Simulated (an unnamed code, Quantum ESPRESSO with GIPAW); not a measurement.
# Working through the 11B shielding tensor of B6P

A GIPAW calculation (PBEsol, plane-wave PAW, Quantum ESPRESSO with GIPAW in a patched development version; no macroscopic shape term) gives this shielding tensor, in ppm and Cartesian axes, for one B site of B6P (atom 9; BPB5; site symmetry m):

```
     96.27        0.00        0.00
      0.00       71.60      -10.68
      0.00       -3.82      101.85
```

The cell is the R-3m form of a database entry, atoms relaxed, static and at 0 K.

Reference lines, from the same functional and files: 11B: δ = (95.3 − σ) / 1.024, zero at BF3.Et2O, fitted to 5 measured values, from BN, Ca(BH4)2, CaSi2B2O8 and LiBH4, with a scatter of 1.9 ppm r.m.s., with σ taken with the shape term of a sphere (14.5 ppm here). Kinds of site that fitted badly were split off after the misses were seen, so the scatter is that of the points kept.

**Task.** Find the isotropic shielding, the principal values, span and skew, and the reduced anisotropy and asymmetry, and turn them into shifts.

1. The isotropic value is a third of the trace: (96.27 + 71.60 + 101.85) / 3 = 89.9 ppm.

2. Line positions depend to first order on the symmetric part alone, (σ + σᵀ)/2. The antisymmetric part, at most 3.4 ppm here, drops out. Less the isotropic value, the symmetric part is

```
      6.36        0.00        0.00
      0.00      -18.31       -7.25
      0.00       -7.25       11.94
```

3. For this traceless matrix D, let p = tr(D²)/6 = 103.9 and q = det(D)/2 = -862.9. With φ = arccos(q / p^(3/2)) / 3 = 48.19°, the eigenvalues are 2√p cos(φ + 120°·m): 13.6, 6.4 and -20.0. So σ11 = 70.0, σ22 = 96.3 and σ33 = 103.5 ppm.

4. Span Ω = σ33 − σ11 = 33.5 ppm. Skew κ = 3(σ_iso − σ22)/Ω = -0.57.

5. In the Haeberlen order, zz is the value farthest from σ_iso (70.0), yy the nearest (96.3). The reduced anisotropy is σ_zz − σ_iso = -20.0 ppm and η = (σ_yy − σ_xx)/(σ_zz − σ_iso) = 0.36.

6. On the shift scale δ = (95.3 − σ − 14.5) / 1.024: δ_iso = -8.9 ppm, δ11 = 10.6, δ22 = -15.1, δ33 = -22.2 ppm. From the shielding alone, a static powder pattern of a rigid site has its edges at δ11 and δ33 and its peak at δ22; the quadrupolar coupling of this nucleus reshapes it and can swamp it. The line's scatter, 1.9 ppm, is the least error to expect on δ_iso. The slope was fitted to isotropic values, so its use on principal values is an assumption. The sphere's term is a rough estimate taken as isotropic; its anisotropy can move the principal values by a few ppm, most in hexagonal and trigonal cells, where this build's susceptibility is unreliable.

Wall times in the study that this comes from, which may hold more runs than are used here (PBEsol, B6P, 14 atoms, k-mesh 6×6×6, cutoff 55 Ry), all on 4 MPI ranks of Arm Neoverse V1, shared host:

| program | run | wall time |
| --- | --- | --- |
| Quantum ESPRESSO's pw.x | SCF | 43 s |
| Quantum ESPRESSO's gipaw.x | NMR shieldings | 9.3 min |

Each time is that of one step. Some steps read the files of earlier runs, which need not all be listed here.

[Banner, clock, file and message-heading lines were taken out of the pw.x and gipaw.x logs.]

[Logs are printed without paths, hosts, clocks, repeated set-up lines and the standing remarks that a program may print on its own settings, such as how far it seeks lower states.]

[Hosts, paths, dates, database ids (printed as entryN), source tags and the programs' standing remarks are cut or masked in the printed files.]

[This study's Quantum ESPRESSO runs used a patched development version (8.0dev).]
